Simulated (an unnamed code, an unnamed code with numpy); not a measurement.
# Calculated records

```
! title: Carriers in ZrO2 (Cubic zirconia)
! method: DFT PBEsol, scalar-relativistic, plane waves, PAW; PAW set soft_1
! program: the unnamed code and the unnamed code with numpy post-processing
! settings of one run: cutoff 600 eV, 6×6×6 k-mesh, fixed occupations, PAW set soft 1
! cost: 7 runs, 6.8 s in all on 8 threads of Arm Neoverse V1, shared host (the runs of this entry)
! notes: The database entry behind the starting cell differs from later determinations by our own check (about 0.5 % short). Semilocal functionals usually give gaps that are too small, and light masses that are too light along with them. Spin–orbit coupling is left out, which can shift and split bands of the heavier elements.
! gap: 3.331 eV, indirect
! valence-band maximum: X
! conduction-band minimum: Γ
! hole masses (mₑ): 0.273, 3.09, 3.09
! hole valleys: 3
! Seebeck coefficient at 300 K, n-type 1e19 cm⁻³ (x, y, z): -356, -356, -356 µV/K
! Seebeck coefficient at 300 K, p-type 1e19 cm⁻³ (x, y, z): 430, 430, 430 µV/K
CELL_PARAMETERS angstrom
0.00000 2.53210 2.53210
2.53210 0.00000 2.53210
2.53210 2.53210 0.00000
ATOMIC_POSITIONS crystal
Zr 0.00000 0.00000 0.00000
O 0.25000 0.25000 0.25000
O 0.75000 0.75000 0.75000
```

[Launcher and loader lines and one remark on files are left out of these logs.]

[Logs are printed without paths, hosts, clocks, repeated set-up lines and the standing remarks that a program may print on its own settings, such as how far it seeks lower states.]

[Hosts, paths, dates, database ids (printed as entryN), source tags and the programs' standing remarks are cut or masked in the printed files.]
